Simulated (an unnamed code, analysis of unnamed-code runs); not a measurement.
# SiO2 (P3_121): Ga_Si, q = 0, part 2 of 3

One charge state (0) of a substitutional impurity in SiO2 (P3_121), run in a cell of 72 host atoms with 1 Si taken out and 1 Ga put in.

unnamed code; plane-wave PAW DFT, PBE; relaxation and single points of a defect supercell.

So far: Starting point; Geometry, PBE.

## Step 3: Levels and charges at this geometry

Level of this step: plane-wave PAW DFT, PBE; single point of a neutral defect supercell on the structure relaxed with PBE; PAW set soft_1 (unnamed code).

This run also reports how far each state near the gap is spread, and the spin density at the nuclei.

q0_M1.point/input.yaml

```yaml
crystal:
  checkpoint: "../q0_M1.relax_smeared.run"
  host: checkpoint
basis:
  ecutwfc: 420
  xc_grid: 2
hamiltonian:
  xc: pbe
  pseudopotentials: { kind: paw, paw: { folder: soft_1 } }
kpoints:
  mp_grid: { grid: [1, 1, 1] }
magnetization:
  spin_polarized: true
  initial_magnetization: 1
  spin_locking: { lock_magnetization: hard }
scf:
  occupations: { method: fermi_dirac, width: 0.01 }
  max_iter: 100
output:
  forces: true
  eigenvalues: true
  charged_corrections:
    epsilon: [2.49, 2.49, 2.52]
    static_epsilon: [4.64, 4.64, 4.86]
    defect_position: [0.261765, 0.261765, 0.5]
  eigenstates: { localisation: true }
  populations: true
  efg: {}
  band_densities: [{ bands: [v1, v1] }, { bands: [c1, c1] }]
  write_density: true
  write_potential: true
  volumetric_format: npy
checkpoint:
  read: "../q0_M1.relax_smeared.run"
  write: "../q0_M1.point.run"
  compress: false
  write_wavefunctions: false
  write_every: 100000
```

The run is started by

```console
$ dft run input.yaml --threads 4 --pin off --max-ram 11304MiB --backend cpu --events-out ev --progress --plain --runs-dir out
```

Numbers of over 12 decimals in the logs are rounded to 6 here.

The log of the run:

```text
[...]
crystal.checkpoint: the structure is that of <dir>, a `relax` run, at its step 8: its result, under pbe at a charge of 0 e; 72 atoms read, 0 with a starting moment; crystal.structure_sha256 for this input is
[...]
Crystal: 72 atoms, lattice volume = 962.188 Å³
Basis set: ecut = 420 eV, 18793 PW (Γ), exchange–correlation on 144×144×150 points (8 copies of the dense FFT grid, shifted against one another)
Bands: 269, of which v1, the nominal top of the filled ones, is band 197 counted from 1 (196 counted from 0)
Symmetry: 1 space group operations
[...]
k-points: 1
[...]
Stability of the state it starts from, as read at its close in the collinear treatment: not read negative (Ritz values of 1 − χ₀K, real part plus size of imaginary part, from 1.0 to 1.0, by its mixing steps under no symmetry); [...]
Starting moments: Σ|m| = 1 μB on 72 of 72 sites; this step starts from the density that it was given
[...]
SCF iter   1: F=—  HF=-45719.614536 eV  |F-HF|=—  |Δ(HF+E_count)|=         —  Δρ=1.45e-7 (↑4.06e-8 ↓1.45e-7)  dr2=3.64e-10  dr2_m=3.73e-11  M=1.000 μB ∫|m|=1.112 μB  β_m=0.30  ethr=1.00e-12  ⟨swp⟩=3.0  Hψ=1286  notcnv=0
[...]
SCF iter   2: F=-45719.614536 eV  HF=-45719.614536 eV  |F-HF|=9.46e-10  |Δ(HF+E_count)|=  4.37e-11  Δρ=2.77e-7 (↑3.76e-8 ↓2.77e-7)  dr2=1.20e-9  dr2_m=1.44e-10  M=1.000 μB ∫|m|=1.112 μB  ethr=1.00e-12  ⟨swp⟩=6.0  Hψ=2292  notcnv=0
SCF 1 converged in 2 iterations: F = -45719.614536 eV  dr2 = 1.20e-9
[...]
SCF converged after 2 iterations
[...]
Magnetization: 1.0000 μB (197.0000 up, 196.0000 down)
Absolute magnetization: 1.1116 μB (∫|ρ↑−ρ↓|, with the PAW one-centre terms)
[...]
Per-site moments (μB) at R_I (Å): [(-5.361209418103336e-5, 0.671451), (-0.000905931, 0.666924), (-2.4024804368768938e-5, 0.670483), [... 69 left out ...]
Free energy (F): -45719.614536 eV
[...]
Internal energy: -45719.613921 eV  (E = F + TS)
E sigma→0 (E₀):  -45719.614229 eV
Entropy (-TS):   -0.000615 eV (-0.009 meV/atom)
Fermi energy:    2.153423 (↑ 4.804757, ↓ 2.153422) eV
[...]
--- Forces (eV/Å), atoms counted from 1 ---
  atom   1  Si    -0.00008650    -0.00053070     0.00026950
  atom   2  Si    -0.00225232    -0.00166433    -0.00207717
  [... 1 atom left out ...]
  atom   4  O      0.00272090     0.00236715     0.00190755
  [... 4 atoms left out ...]
  atom   9  O      0.00057458     0.00042503     0.00090651
  atom  10  Ga    -0.00087580    -0.00350537    -0.00074147
  [... 1 atom left out ...]
  atom  12  Si     0.00068922    -0.00360588     0.00266052
  [... 1 atom left out ...]
  atom  14  O     -0.00061499     0.00198205     0.00081112
  [... 1 atom left out ...]
  atom  16  O      0.00004112     0.00308429    -0.00096303
  [... 13 atoms left out ...]
  atom  30  Si    -0.00143432     0.00076184     0.00013987
  [... 1 atom left out ...]
  atom  32  O     -0.00044572     0.00048971    -0.00004232
  [... 5 atoms left out ...]
  atom  38  Si     0.00062006    -0.00105936    -0.00216969
  [... 34 atoms left out ...]
  max |Σ_I F_I| component: 5.72e-6 eV/Å
--- PAW observables at the nuclei: V_zz in 10²¹ V/m², potentials from the cell's mean, atoms counted from 1 ---
  [... 2 lines on atoms farther from the defect left out ...]
  atom   2  Si V_zz =    -1.422322   η = 0.2842   by run symmetry: allowed
            electrostatic potential = -1354.346352 V   contact ρ = 12867.424834 e/Å³   contact ρ_s (e/Å³): all electrons -0.058359, valence -0.059116
  [... 2 lines on atoms farther from the defect left out ...]
  atom   4  O  V_zz =    +6.410163   η = 0.7408   by run symmetry: allowed
[...]
atom   9  O  V_zz =    +7.147016   η = 0.5266   by run symmetry: allowed
[...]
atom  10  Ga V_zz =    -1.020040   η = 0.2248   by run symmetry: allowed
[...]
atom  12  Si V_zz =    -1.423589   η = 0.2847   by run symmetry: allowed
[...]
atom  14  O  V_zz =    +7.149562   η = 0.5257   by run symmetry: allowed
[...]
atom  16  O  V_zz =    +6.413754   η = 0.7402   by run symmetry: allowed
[...]
atom  30  Si V_zz =    -1.308278   η = 0.8340   by run symmetry: allowed
[...]
atom  32  O  V_zz =    +9.366261   η = 0.1413   by run symmetry: allowed
[...]
atom  38  Si V_zz =    -1.307397   η = 0.8341   by run symmetry: allowed
[...]
--- Band table (eV) ---
[...]
--- Löwdin populations: 72 sites ---
  site symbol       q [e]    m [muB]
     0     Si      2.2686    -0.0003
     1     Si      2.2837    -0.0069
  [... 1 atom left out ...]
     3      O      6.6829     0.1818
  [... 4 atoms left out ...]
     8      O      6.6950     0.1549
     9     Ga     11.8318    -0.0180
  [... 1 atom left out ...]
    11     Si      2.2837    -0.0069
  [... 1 atom left out ...]
    13      O      6.6950     0.1548
  [... 1 atom left out ...]
    15      O      6.6830     0.1817
  [... 13 atoms left out ...]
    29     Si      2.2854    -0.0067
  [... 1 atom left out ...]
    31      O      6.7459     0.0212
  [... 5 atoms left out ...]
    37     Si      2.2854    -0.0067
  [... 34 atoms left out ...]
  spilling = 0.012945 (of n_electrons = 393.000000)
--- Band densities, each state counted as filled ---
  window                                       electrons  max residual (eV)  cut levels
  bands: [v1, v1]                    1.000000 + 1.000000             1.1e-6           0
  bands: [c1, c1]                    1.000000 + 1.000000             6.0e-6           0
```

The job ended after 21 s (4 threads of Arm Neoverse V1, shared host; peak memory 1.6 GiB).

States next to the filling edge at the first k-point, on the run's own zero (eigenstates.tsv). The participation number counts the atoms that a state is spread over, of 72; bands count from 0.

```
spin  band  energy (eV)  occupation  participation  largest share on  share
down   190        1.893        1.00           33.6               O44   0.05
down   191        1.894        1.00           31.0               O53   0.06
down   192        1.923        1.00           34.9                O7   0.06
down   193        1.986        1.00           15.9               O16   0.12
down   194        2.071        1.00           17.5                O4   0.11
down   195        2.099        0.99           16.8                O9   0.14
down   196        2.207        0.01           10.1                O4   0.16
down   197        7.613        0.00           64.7              Ga10   0.04
down   198        9.164        0.00           14.0              Ga10   0.21
down   199        9.580        0.00           62.3               O62   0.02
down   200        9.730        0.00           46.3               O63   0.04
  up   191        1.827        1.00           33.2               O60   0.06
  up   192        1.871        1.00           32.8               O24   0.05
  up   193        1.881        1.00           39.8               O34   0.04
  up   194        1.956        1.00           40.5                O4   0.04
  up   195        1.983        1.00           30.7               O14   0.07
  up   196        2.012        1.00           38.1                O9   0.05
  up   197        7.597        0.00           63.6              Ga10   0.04
  up   198        9.123        0.00           13.7              Ga10   0.21
  up   199        9.566        0.00           62.4               O62   0.02
  up   200        9.721        0.00           46.4               O63   0.04
  up   201        9.835        0.00           65.0               O26   0.03
```

Under PBE at the zone centre alone, the highest filled state is spin down, spread over 17 of 72 atoms, and the lowest empty one, 0.11 eV above it, is spin down, spread over 10 of 72 atoms.

Löwdin populations of the atoms near the centre, and their excess over far atoms of the same element, which can also hold differences between inequivalent host sites (the log counts sites from 0):

```
atom  distance from the centre (Å)  electrons  excess
Ga10                          0.09     11.832       -
 O16                          1.78      6.683  -0.071
  O4                          1.78      6.683  -0.071
  O9                          1.87      6.695  -0.059
 O14                          1.88      6.695  -0.059
Si12                          3.14      2.284   0.014
 Si2                          3.14      2.284   0.014
Si38                          3.22      2.285   0.016
```

The largest moments in the atoms' spheres: O4 0.13, O16 0.13, O9 0.11, O14 0.11, O6 0.03, O17 0.03 μB.

Isotropic hyperfine couplings from the contact spin densities (Fermi contact term with core polarisation, no dipolar part), the largest:

```
atom  isotope  distance from the centre (Å)  contact spin density (e/Å³)  A (MHz)
Ga10     69Ga                          0.09                       -0.448    -71.4
Si38     29Si                          3.22                      -0.0633      8.3
Si30     29Si                          3.23                      -0.0633      8.3
 Si2     29Si                          3.14                      -0.0584      7.7
Si12     29Si                          3.14                      -0.0583      7.7
  O4      17O                          1.78                       0.0754     -6.8
 O16      17O                          1.78                       0.0753     -6.8
  O9      17O                          1.87                       0.0616     -5.5
 O14      17O                          1.88                       0.0615     -5.5
 O33      17O                          4.32                       0.0232     -2.1
```

Spin density in the ac plane at fractional y = 0.262, through the centre, with atoms of Si and O and Ga within 0.45 Å of it.

Ten even steps from '0' (0.00 e/Å³) to '9' (0.16 e/Å³), each cell a mean:
```
0000000000000000000000000000
0000000000000000000000000000
0000000000000000000000000000
0000000000000000000000000000
0000000000000000000000000000
0000000000000000000000000000
0000000000000000000000000000
0000000000000000000000000000
0000000000000000000000000000
0000000000000000000000000000
0000000000000000000000000000
0000000000001100000000000000
0000000000019820000000000010
0000000000015410000000000010
0000441000000000000000000000
0001541000000000000000000000
0000110000000000000000000000
0000000000000000000000000000
0000000000000000000000000000
0000000000000000000000000000
0000000000000000000000000000
0000000000000000000000000000
0000000000000000000000000000
0000000000000000000000000000
```
Columns run along a (10.0 Å), rows up along c (11.0 Å). Atoms in or near the plane, at fractional coordinates: Si at (0.27, 0.00), Si at (0.00, 0.33), O at (0.45, 0.44), Ga at (0.27, 0.50), Si at (0.00, 0.83), O at (0.13, 0.90), O at (0.42, 0.94), Si at (0.76, 0.00), Si at (0.51, 0.33), O at (0.93, 0.44), Si at (0.77, 0.50), Si at (0.50, 0.83), O at (0.63, 0.89), O at (0.92, 0.94).

Valence density in the ac plane at fractional y = 0.262, through the centre, with atoms of Si and O and Ga within 0.45 Å of it. It is the smooth field of the valence electrons, not physical close to the nuclei.

Ten steps, logarithmic in the rise over the least value, from '0' (0 e/Å³) to '9' (27 e/Å³), each cell a mean:
```
1011222113454210012221134553
1123443113565321234431135664
1134543111344311345431123443
1123331000112111233310001121
1111110000001111111100000011
2210000000001122100000000001
1110000000000122100000000001
0000000000000011000000000000
0000000000000000000000000000
0000001110000000000011100000
0000013542100000000111111000
0000027984222210000110112221
1000125873345421011221124553
2112332322356531123432124664
2123442101134321234431113443
1123331000011111223321001121
1111110000001111111100000011
2210000000000122110000000011
2210000000000122100000000001
1100000000000011000000000000
0000000000000000000000000000
0000001111000000000011100000
0000011111000000000111110000
0000111011221100001110112221
```
Columns run along a (10.0 Å), rows up along c (11.0 Å). Atoms in or near the plane, at fractional coordinates: Si at (0.27, 0.00), Si at (0.00, 0.33), O at (0.45, 0.44), Ga at (0.27, 0.50), Si at (0.00, 0.83), O at (0.13, 0.90), O at (0.42, 0.94), Si at (0.76, 0.00), Si at (0.51, 0.33), O at (0.93, 0.44), Si at (0.77, 0.50), Si at (0.50, 0.83), O at (0.63, 0.89), O at (0.92, 0.94).

Electrostatic potential energy in the ac plane at fractional y = 0.262, through the centre, with atoms of Si and O and Ga within 0.45 Å of it. With pseudopotentials it is smooth inside the atoms' cores, unlike the true potential.

Values in eV, 13 rows by 16 columns, each cell a mean:
```
  4   4  -8 -20 -22 -16 -28 -11   4   5  -6 -20 -22 -18 -29 -13
-23 -15 -20  -5   5   4 -10 -22 -23 -14 -20  -4   4   4 -10 -22
-24 -14   5   9   9   8   2 -20 -24 -13   5   9   9   8   3 -20
  2   5   8   9   9   9   7   4   2   5   8   9   9   9   8   4
  9   9   9   8   7   8   9   9   9   9   9   8   7   8   9   9
  9   9   5   0   2   0   7   9  10   9   6  -7 -16  -6   6   9
  8   8   2   3   9   1  -8  -8   7   8   3 -23 -18 -23 -13  -3
 -8   1  -6  -4   0   1 -14 -24 -11  -2 -11 -13 -10  -5 -24 -21
-25 -17  -5   4   8   8   4 -20 -24 -22  -5   2   8   7   1 -24
-16  -3   7   9   9   9   6  -4 -15  -5   6   9   9   8   5  -8
  7   8   9   9   9   9   9   8   7   8   9   9   9   9   9   8
  9   9   7   3   0   5   8   9   9   9   7   4   1   5   8   9
  9   8   2 -22 -21 -16   4   9   9   8   2 -21 -21 -15   4   9
```
Columns run along a (10.0 Å; values clipped at the 3rd and 97th percentile), rows up along c (11.0 Å). Atoms in or near the plane, at fractional coordinates: Si at (0.27, 0.00), Si at (0.00, 0.33), O at (0.45, 0.44), Ga at (0.27, 0.50), Si at (0.00, 0.83), O at (0.13, 0.90), O at (0.42, 0.94), Si at (0.76, 0.00), Si at (0.51, 0.33), O at (0.93, 0.44), Si at (0.77, 0.50), Si at (0.50, 0.83), O at (0.63, 0.89), O at (0.92, 0.94).

[end of part 2 of 3]

[Logs are printed without paths, hosts, clocks, repeated set-up lines and the standing remarks that a program may print on its own settings, such as how far it seeks lower states.]

[Hosts, paths, dates, database ids (printed as entryN), source tags and the programs' standing remarks are cut or masked in the printed files.]

[A defect's name tells the site on which it was built; relaxed atoms can leave that site.]

[For some hosts the program warned that the k-mesh of the response run may be too coarse for force constants and the static dielectric constant; such warnings are not shown here.]
